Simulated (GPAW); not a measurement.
**Cost against accuracy in the optics of AlAs**

Aim: to see which settings the spectrum of AlAs depends on, and what each costs.

Method: DFT, LDA, plane-wave PAW (GPAW data sets), scalar-relativistic, RPA, optical limit, in GPAW 26.7.0.

## (1) The starting structure

Symmetry: F-43m, No. 216, cubic system. The conventional cell has a = 5.661 Å, b = 5.661 Å, c = 5.661 Å, α = 90.00°, β = 90.00°, γ = 90.00°. Nearest to As lie 4 Al at 2.45 Å. Nearest to Al lie 4 As at 2.45 Å. Farther neighbours are not listed.

Coordinates:

```xyz
2
Lattice="0.0000 2.8304 2.8304 2.8304 0.0000 2.8304 2.8304 2.8304 0.0000" Properties=species:S:1:pos:R:3 pbc="T T T"
As    4.2456    4.2456    4.2456
Al    0.0000    0.0000    0.0000
```

## (2) Bands for the response

At the fixed density, many empty bands are solved on the mesh of the response, since the spectrum sums over them.

This step: DFT, LDA, plane-wave PAW (GPAW data sets), scalar-relativistic, bands at fixed density (GPAW 26.7.0).

The input, nscf.py:

```python
from ase.dft.bandgap import bandgap
from gpaw import GPAW, FermiDirac

calc = GPAW('gs.gpw').fixed_density(kpts={'size': (11, 11, 11), 'gamma': True}, nbands=45, convergence={'bands': 39},
                                    occupations=FermiDirac(0.001), txt='nscf.txt')
print('gap (eV)', bandgap(calc, output=None)[0])
print('direct gap (eV)', bandgap(calc, direct=True, output=None)[0])
print('top band over the Fermi level (eV)', min(calc.get_eigenvalues(kpt=k)[38] for k in range(len(calc.get_ibz_k_points()))) - calc.get_fermi_level())
calc.write('full.gpw', mode='all')
```

The run is started by

```console
> OMP_NUM_THREADS=1 python nscf.py
```

Numbers of over 12 decimals in the logs are rounded to 6 here.

The log of the run:

```text
Diagonalizing LCAO Hamiltonian
Converting LCAO to pw mode
convergence criteria:
- Maximum integral of absolute [eigenst]ate change: 4e-08 eV^2 / valence electron
maximum number of iterations: 150

SCF iterations
|iter     |      energy | eigst |  dens |
|iter:   1||             | +4.07 |       |
|iter:   2||             | +2.72 |       |
|iter:   3||             | +1.71 |       |
[...]
|iter:  15||             | -6.84 |       |
|iter:  16||             | -7.12 |       |
|iter:  17||             | -7.56c|       |
SCF steps: 17
  __  _  _
 | _ |_)|_||  |
 |__||  | ||/\| - 26.7.0

Versions:
  Python: 3.12.14
  ASE:    3.29.0
  Numpy:  2.5.5
  Scipy:  1.18.1
  Libxc:  7.0.0

Input parameters:
  mode=PW(ecut=500.0),
  convergence={'bands': 39},
  gpts=array([21, 21, 21]),
  kpts=MonkhorstPack(size=(11, 11, 11), gamma=True),
  maxiter=150,
  nbands=45,
  occupations=Occupations(name='fermi-dirac', width=0.001, fixmagmom=False),
  parallel={},
  xc=XC(name='LDA')

--- standard output ---
gap (eV) 1.387249
direct gap (eV) 1.868912
top band over the Fermi level (eV) 38.930091
```

It took 2.4 min on 1 thread of Arm Neoverse N1, shared host; peak memory 0.19 GiB.

Numbers from this step:

- gap on the k-mesh: 1.387 eV
- direct gap on the mesh: 1.869 eV

## (3) Dielectric function, RPA

Local fields let the induced charge screen the field inside the cell, which as a rule lowers ε, most along directions where the density is uneven.

This step: DFT, LDA, plane-wave PAW (GPAW data sets), scalar-relativistic, RPA, optical limit (GPAW 26.7.0).

The input, df.py:

```python
from gpaw.response.df import DielectricFunction

df = DielectricFunction('full.gpw', frequencies={'type': 'nonlinear', 'domega0': 0.03, 'omega2': 8},
                        ecut=50,
                        eta=0.15,
                        nbands=39,
                        txt='df.txt')
for direction in ['x']:
    df.get_dielectric_function(xc='RPA', direction=direction, filename=f'df_{direction}.csv')
```

The run is started by

```console
> OMP_NUM_THREADS=1 python df.py
```

The log of the run:

```text
Using integrator: PointIntegrator
NonLinearFrequencyDescriptor(from 0.000 to 55.685 eV, 479 points)
Nonperiodic BCs:  [False False False]
Using integrator: PointIntegrator
NonLinearFrequencyDescriptor(from 0.000 to 55.685 eV, 479 points)
Nonperiodic BCs:  [False False False]

Calculating chi0 body with:
    Ground state adapter containing:
    Number of spins: 1
    Number of kpoints: 1331
    Number of irreducible kpoints: 56
    Number of completely occupied states: 4
    Number of partially occupied states: 4

    Linear response parametrization:
    q_c: [0.0, 0.0, 0.0]
[...]
Calculating chi0 optical extensions with:
    Ground state adapter containing:
    Number of spins: 1
    Number of kpoints: 1331
    Number of irreducible kpoints: 56
    Number of completely occupied states: 4
    Number of partially occupied states: 4

    Linear response parametrization:
    Number of frequency points: 479
    Planewave cutoff: 50.0
    Number of bands: 39
    Number of planewaves: 27
    Broadening (eta): 0.15
Integrating chi0 head and wings.

Symmetries of q_c:
    Direct symmetries (Uq -> q): 24
    Indirect symmetries (TUq -> q): 24
In total 48 allowed symmetries.

56 groups of equivalent kpoints. 95.792637% reduction.

Integral kind: spectral function wings
```

It took 11 s on 1 thread; peak memory 0.21 GiB.

This step gave:

| Property | Result |
| --- | --- |
| electronic dielectric constant ε∞, mean over x, y and z (by symmetry where fewer were run) | 9.238 |
| main peak of Im epsilon, first axis | 4.172 eV |

Values under the direct gap are tails of Lorentzian lines. Im ε, E ∥ x against photon energy; read off at these points:

photon energy (eV), Im ε, E ∥ x and a bar:
```
     0.00        0.0 
     0.50        0.1 
     1.00        0.2 
     1.50        0.4 #
     2.00        1.1 #
     2.50        3.1 ####
     3.00        8.3 ###########
     3.50       11.6 ###############
     4.00       19.2 #########################
     4.16       23.5 ##############################
     4.50       14.1 ##################
     5.00       13.6 #################
     5.50       10.6 ##############
     6.00        5.8 #######
     6.50        5.0 ######
     7.00        4.8 ######
     7.50        3.3 ####
     8.00        2.8 ####
     8.50        2.1 ###
     9.00        2.1 ###
     9.50        1.4 ##
    10.00        1.7 ##
    10.50        1.1 #
    11.00        1.0 #
    11.50        0.6 #
    12.00        0.6 #
    12.50        0.4 #
    13.00        0.4 #
    13.50        0.3
```

The Im ε, E ∥ x has its highest peak at 4.16 eV. 

## (4) Scissors of 0.4 eV

The gap is opened by hand; the transitions move up and the static response falls.

Edit df.py of step 3 so:

```diff
@@ -6,2 +6,3 @@
                         nbands=39,
+                        eshift=0.4,
                         txt='df.txt')
```

The run is started by

```console
> OMP_NUM_THREADS=1 python df.py
```

The log of the run:

```text
Using integrator: PointIntegrator
NonLinearFrequencyDescriptor(from 0.000 to 55.685 eV, 479 points)
Nonperiodic BCs:  [False False False]
Using integrator: PointIntegrator
NonLinearFrequencyDescriptor(from 0.000 to 55.685 eV, 479 points)
Nonperiodic BCs:  [False False False]

Calculating chi0 body with:
    Ground state adapter containing:
    Number of spins: 1
    Number of kpoints: 1331
    Number of irreducible kpoints: 56
    Number of completely occupied states: 4
    Number of partially occupied states: 4

    Linear response parametrization:
    q_c: [0.0, 0.0, 0.0]
[...]
Calculating chi0 optical extensions with:
    Ground state adapter containing:
    Number of spins: 1
    Number of kpoints: 1331
    Number of irreducible kpoints: 56
    Number of completely occupied states: 4
    Number of partially occupied states: 4

    Linear response parametrization:
    Number of frequency points: 479
    Planewave cutoff: 50.0
    Number of bands: 39
    Number of planewaves: 27
    Broadening (eta): 0.15
Integrating chi0 head and wings.

Symmetries of q_c:
    Direct symmetries (Uq -> q): 24
    Indirect symmetries (TUq -> q): 24
In total 48 allowed symmetries.

56 groups of equivalent kpoints. 95.792637% reduction.

Integral kind: spectral function wings
```

Elapsed: 11 s, on 1 thread; peak memory 0.21 GiB.

Read-outs, printed or worked out from the files:

```
electronic dielectric constant ε∞, mean over x, y and z (by symmetry where fewer were run) : 8.554
main peak of Im epsilon, first axis                                                        : 4.572 eV
```

The runs together. Im ε against photon energy; read off at these points:

```tsv
photon energy (eV)	base run	scissors of 0.4 eV
0.00	0	0
0.50	0.0795	0.0572
1.00	0.186	0.127
1.50	0.419	0.238
2.00	1.09	0.553
2.50	3.14	1.05
3.00	8.34	4.05
3.50	11.6	7.63
4.00	19.2	12.2
4.16	23.5	15.1
4.50	14.1	22.4
4.56	13.1	23.5
5.00	13.6	12.9
5.50	10.6	12.6
6.00	5.82	8.64
6.50	5.01	6.00
7.00	4.78	4.65
7.50	3.31	4.44
8.00	2.82	3.34
8.50	2.09	2.49
9.00	2.14	2.10
9.50	1.42	2.14
10.00	1.68	1.47
10.50	1.07	1.48
11.00	0.989	1.02
11.50	0.614	0.994
12.00	0.626	0.616
12.50	0.447	0.596
13.00	0.420	0.444
13.50	0.332	0.392
```

ε∞ goes from 9.24 to 8.55 and the main peak goes from 4.17 to 4.57 eV, at about the same cost with the bands' step included (this step alone took 11 s, against 11 s).

The Im ε (base run) has its highest peak at 4.16 eV. 

## (5) Scissors of 0.8 eV

A scissors shift moves all empty bands up rigidly, as a cheap stand-in for the quasiparticle correction.

Edit df.py of step 4 so:

```diff
@@ -6,3 +6,3 @@
                         nbands=39,
-                        eshift=0.4,
+                        eshift=0.8,
                         txt='df.txt')
```

The run is started by

```console
> OMP_NUM_THREADS=1 python df.py
```

The log of the run:

```text
Using integrator: PointIntegrator
NonLinearFrequencyDescriptor(from 0.000 to 55.685 eV, 479 points)
Nonperiodic BCs:  [False False False]
Using integrator: PointIntegrator
NonLinearFrequencyDescriptor(from 0.000 to 55.685 eV, 479 points)
Nonperiodic BCs:  [False False False]

Calculating chi0 body with:
    Ground state adapter containing:
    Number of spins: 1
    Number of kpoints: 1331
    Number of irreducible kpoints: 56
    Number of completely occupied states: 4
    Number of partially occupied states: 4

    Linear response parametrization:
    q_c: [0.0, 0.0, 0.0]
[...]
Calculating chi0 optical extensions with:
    Ground state adapter containing:
    Number of spins: 1
    Number of kpoints: 1331
    Number of irreducible kpoints: 56
    Number of completely occupied states: 4
    Number of partially occupied states: 4

    Linear response parametrization:
    Number of frequency points: 479
    Planewave cutoff: 50.0
    Number of bands: 39
    Number of planewaves: 27
    Broadening (eta): 0.15
Integrating chi0 head and wings.

Symmetries of q_c:
    Direct symmetries (Uq -> q): 24
    Indirect symmetries (TUq -> q): 24
In total 48 allowed symmetries.

56 groups of equivalent kpoints. 95.792637% reduction.

Integral kind: spectral function wings
```

The job ended after 11 s (1 thread; peak memory 0.21 GiB).

This step gave:

```
electronic dielectric constant ε∞, mean over x, y and z (by symmetry where fewer were run) : 7.985
main peak of Im epsilon, first axis                                                        : 4.973 eV
```

The runs together. Table of Im ε by photon energy; read off at these points:

```tsv
photon energy (eV)	base run	scissors of 0.8 eV
0.00	0	0
0.50	0.0795	0.0430
1.00	0.186	0.0933
1.50	0.419	0.163
2.00	1.09	0.285
2.50	3.14	0.765
3.00	8.34	1.19
3.50	11.6	4.60
4.00	19.2	7.34
4.16	23.5	10.3
4.50	14.1	13.9
5.00	13.6	23.4
5.50	10.6	13.1
6.00	5.82	11.9
6.50	5.01	7.32
7.00	4.78	6.21
7.50	3.31	4.51
8.00	2.82	4.01
8.50	2.09	3.47
9.00	2.14	2.25
9.50	1.42	2.14
10.00	1.68	1.97
10.50	1.07	1.58
11.00	0.989	1.28
11.50	0.614	0.956
12.00	0.626	0.943
12.50	0.447	0.643
13.00	0.420	0.587
13.50	0.332	0.461
```

ε∞ goes from 9.24 to 7.99 and the main peak goes from 4.17 to 4.97 eV, at about the same cost with the bands' step included (this step alone took 11 s, against 11 s).

The Im ε (base run) has its highest peak at 4.16 eV. 

## (6) Scissors of 1.2 eV

Edit df.py of step 5 so:

```diff
@@ -6,3 +6,3 @@
                         nbands=39,
-                        eshift=0.8,
+                        eshift=1.2,
                         txt='df.txt')
```

The run is started by

```console
> OMP_NUM_THREADS=1 python df.py
```

The log of the run:

```text
Using integrator: PointIntegrator
NonLinearFrequencyDescriptor(from 0.000 to 55.685 eV, 479 points)
Nonperiodic BCs:  [False False False]
Using integrator: PointIntegrator
NonLinearFrequencyDescriptor(from 0.000 to 55.685 eV, 479 points)
Nonperiodic BCs:  [False False False]

Calculating chi0 body with:
    Ground state adapter containing:
    Number of spins: 1
    Number of kpoints: 1331
    Number of irreducible kpoints: 56
    Number of completely occupied states: 4
    Number of partially occupied states: 4

    Linear response parametrization:
    q_c: [0.0, 0.0, 0.0]
[...]
Calculating chi0 optical extensions with:
    Ground state adapter containing:
    Number of spins: 1
    Number of kpoints: 1331
    Number of irreducible kpoints: 56
    Number of completely occupied states: 4
    Number of partially occupied states: 4

    Linear response parametrization:
    Number of frequency points: 479
    Planewave cutoff: 50.0
    Number of bands: 39
    Number of planewaves: 27
    Broadening (eta): 0.15
Integrating chi0 head and wings.

Symmetries of q_c:
    Direct symmetries (Uq -> q): 24
    Indirect symmetries (TUq -> q): 24
In total 48 allowed symmetries.

56 groups of equivalent kpoints. 95.792637% reduction.

Integral kind: spectral function wings
```

It took 11 s on 1 thread; peak memory 0.21 GiB.

Numbers from this step:

* electronic dielectric constant ε∞, mean over x, y and z (by symmetry where fewer were run): 7.501
* main peak of Im epsilon, first axis: 5.373 eV

The runs together. Table of Im ε by photon energy; read off at these points:

```tsv
photon energy (eV)	base run	scissors of 1.2 eV
0.00	0	0
0.50	0.0795	0.0333
1.00	0.186	0.0712
1.50	0.419	0.120
2.00	1.09	0.193
2.50	3.14	0.335
3.00	8.34	1.10
3.50	11.6	1.50
4.00	19.2	6.22
4.16	23.5	8.47
4.50	14.1	8.86
5.00	13.6	15.8
5.37	11.8	23.6
5.50	10.6	21.0
6.00	5.82	13.9
6.50	5.01	11.8
7.00	4.78	6.64
7.50	3.31	6.28
8.00	2.82	4.66
8.50	2.09	3.72
9.00	2.14	3.50
9.50	1.42	2.07
10.00	1.68	2.19
10.50	1.07	1.72
11.00	0.989	1.70
11.50	0.614	1.14
12.00	0.626	0.952
12.50	0.447	0.840
13.00	0.420	0.673
13.50	0.332	0.555
```

ε∞ goes from 9.24 to 7.50 and the main peak goes from 4.17 to 5.37 eV, at about the same cost with the bands' step included (this step alone took 11 s, against 11 s).

The Im ε (base run) has its highest peak at 4.16 eV. 

## (7) Scissors of 1.6 eV

Edit df.py of step 6 so:

```diff
@@ -6,3 +6,3 @@
                         nbands=39,
-                        eshift=1.2,
+                        eshift=1.6,
                         txt='df.txt')
```

The run is started by

```console
> OMP_NUM_THREADS=1 python df.py
```

The log of the run:

```text
Using integrator: PointIntegrator
NonLinearFrequencyDescriptor(from 0.000 to 55.685 eV, 479 points)
Nonperiodic BCs:  [False False False]
Using integrator: PointIntegrator
NonLinearFrequencyDescriptor(from 0.000 to 55.685 eV, 479 points)
Nonperiodic BCs:  [False False False]

Calculating chi0 body with:
    Ground state adapter containing:
    Number of spins: 1
    Number of kpoints: 1331
    Number of irreducible kpoints: 56
    Number of completely occupied states: 4
    Number of partially occupied states: 4

    Linear response parametrization:
    q_c: [0.0, 0.0, 0.0]
[...]
Calculating chi0 optical extensions with:
    Ground state adapter containing:
    Number of spins: 1
    Number of kpoints: 1331
    Number of irreducible kpoints: 56
    Number of completely occupied states: 4
    Number of partially occupied states: 4

    Linear response parametrization:
    Number of frequency points: 479
    Planewave cutoff: 50.0
    Number of bands: 39
    Number of planewaves: 27
    Broadening (eta): 0.15
Integrating chi0 head and wings.

Symmetries of q_c:
    Direct symmetries (Uq -> q): 24
    Indirect symmetries (TUq -> q): 24
In total 48 allowed symmetries.

56 groups of equivalent kpoints. 95.792637% reduction.

Integral kind: spectral function wings
```

Wall time 11 s (1 thread); peak memory 0.21 GiB.

Read-outs, printed or worked out from the files:

```
electronic dielectric constant ε∞, mean over x, y and z (by symmetry where fewer were run) : 7.087
main peak of Im epsilon, first axis                                                        : 5.773 eV
```

The runs together. Im ε against photon energy; read off at these points:

```tsv
photon energy (eV)	base run	scissors of 1.6 eV
0.00	0	0
0.50	0.0795	0.0265
1.00	0.186	0.0559
1.50	0.419	0.0921
2.00	1.09	0.142
2.50	3.14	0.221
3.00	8.34	0.394
3.50	11.6	1.28
4.00	19.2	2.12
4.16	23.5	3.80
4.50	14.1	8.06
5.00	13.6	11.0
5.50	10.6	17.2
5.77	6.74	23.6
6.00	5.82	17.5
6.50	5.01	14.3
7.00	4.78	11.9
7.50	3.31	6.15
8.00	2.82	5.88
8.50	2.09	4.93
9.00	2.14	3.52
9.50	1.42	3.29
10.00	1.68	2.09
10.50	1.07	2.19
11.00	0.989	1.53
11.50	0.614	1.79
12.00	0.626	1.11
12.50	0.447	0.993
13.00	0.420	0.717
13.50	0.332	0.685
```

ε∞ goes from 9.24 to 7.09 and the main peak goes from 4.17 to 5.77 eV, at about the same cost with the bands' step included (this step alone took 11 s, against 11 s).

The Im ε (base run) has its highest peak at 4.16 eV. 

## (8) Scissors of 2 eV

Edit df.py of step 7 so:

```diff
@@ -6,3 +6,3 @@
                         nbands=39,
-                        eshift=1.6,
+                        eshift=2.0,
                         txt='df.txt')
```

The run is started by

```console
> OMP_NUM_THREADS=1 python df.py
```

The log of the run:

```text
Using integrator: PointIntegrator
NonLinearFrequencyDescriptor(from 0.000 to 55.685 eV, 479 points)
Nonperiodic BCs:  [False False False]
Using integrator: PointIntegrator
NonLinearFrequencyDescriptor(from 0.000 to 55.685 eV, 479 points)
Nonperiodic BCs:  [False False False]

Calculating chi0 body with:
    Ground state adapter containing:
    Number of spins: 1
    Number of kpoints: 1331
    Number of irreducible kpoints: 56
    Number of completely occupied states: 4
    Number of partially occupied states: 4

    Linear response parametrization:
    q_c: [0.0, 0.0, 0.0]
[...]
Calculating chi0 optical extensions with:
    Ground state adapter containing:
    Number of spins: 1
    Number of kpoints: 1331
    Number of irreducible kpoints: 56
    Number of completely occupied states: 4
    Number of partially occupied states: 4

    Linear response parametrization:
    Number of frequency points: 479
    Planewave cutoff: 50.0
    Number of bands: 39
    Number of planewaves: 27
    Broadening (eta): 0.15
Integrating chi0 head and wings.

Symmetries of q_c:
    Direct symmetries (Uq -> q): 24
    Indirect symmetries (TUq -> q): 24
In total 48 allowed symmetries.

56 groups of equivalent kpoints. 95.792637% reduction.

Integral kind: spectral function wings
```

Run time: 11 s. Hardware: 1 thread; peak memory 0.21 GiB.

Read-outs, printed or worked out from the files:

```
electronic dielectric constant ε∞, mean over x, y and z (by symmetry where fewer were run) : 6.722
main peak of Im epsilon, first axis                                                        : 6.174 eV
```

The runs together. Table of Im ε by photon energy; read off at these points:

```tsv
photon energy (eV)	base run	scissors of 2 eV
0.00	0	0
0.50	0.0795	0.0215
1.00	0.186	0.0449
1.50	0.419	0.0728
2.00	1.09	0.109
2.50	3.14	0.162
3.00	8.34	0.250
3.50	11.6	0.472
4.00	19.2	1.13
4.16	23.5	1.14
4.50	14.1	3.18
5.00	13.6	8.38
5.50	10.6	11.6
6.00	5.82	19.3
6.18	6.14	23.6
6.50	5.01	14.2
7.00	4.78	13.7
7.50	3.31	10.8
8.00	2.82	5.93
8.50	2.09	5.14
9.00	2.14	4.89
9.50	1.42	3.41
10.00	1.68	2.92
10.50	1.07	2.16
11.00	0.989	2.22
11.50	0.614	1.47
12.00	0.626	1.74
12.50	0.447	1.12
13.00	0.420	1.03
13.50	0.332	0.645
```

ε∞ goes from 9.24 to 6.72 and the main peak goes from 4.17 to 6.17 eV, at about the same cost with the bands' step included (this step alone took 11 s, against 11 s).

The Im ε (base run) has its highest peak at 4.16 eV. 

## (9) Cost and result

Times include the step that made the bands; memory is that of the last step alone.

Times are for 1 thread of Arm Neoverse N1, shared host. The runs compared:

```tsv
no.	run	electronic dielectric constant ε∞, mean over x, y and z (by symmetry where fewer were run)	main peak of Im epsilon, first axis (eV)	time	memory (GiB)
1	dielectric function, RPA	9.238	4.172	2.5 min	0.21
2	scissors of 0.4 eV	8.554	4.572	2.5 min	0.21
3	scissors of 0.8 eV	7.985	4.973	2.5 min	0.21
4	scissors of 1.2 eV	7.501	5.373	2.5 min	0.21
5	scissors of 1.6 eV	7.087	5.773	2.5 min	0.21
6	scissors of 2 eV	6.722	6.174	2.5 min	0.21
```

## (10) Outcome

| Quantity | Value |
| --- | --- |
| electronic dielectric constant ε∞, mean over x, y and z (by symmetry where fewer were run) (RPA) | 9.24 |
| main peak of Im epsilon, first axis | 4.17 eV |

ε∞ moves most in “scissors of 2 eV” (-27 %), “scissors of 1.6 eV” (-23 %) and “scissors of 1.2 eV” (-19 %). On the mesh the gap is 1.39 eV and the least direct gap 1.87 eV, so on this mesh the band edges lie at different points. Across the runs of step 9 the electronic dielectric constant ε∞, mean over x, y and z (by symmetry where fewer were run) runs from 6.72 (scissors of 2 eV) to 9.24 (dielectric function, RPA). Excitons and phonon-assisted transitions are missing; LDA gaps are as a rule too small, which pulls the onset down and ε∞ up. The sum runs over mesh points, so small or evenly spaced maxima can still be ripples of the mesh.

[Machine, clock and banner lines and Python warnings are left out of the logs.]

[Logs are printed without paths, hosts, clocks, repeated set-up lines and the standing remarks that a program may print on its own settings, such as how far it seeks lower states.]

[Hosts, paths, dates, database ids (printed as entryN), source tags and the programs' standing remarks are cut or masked in the printed files.]
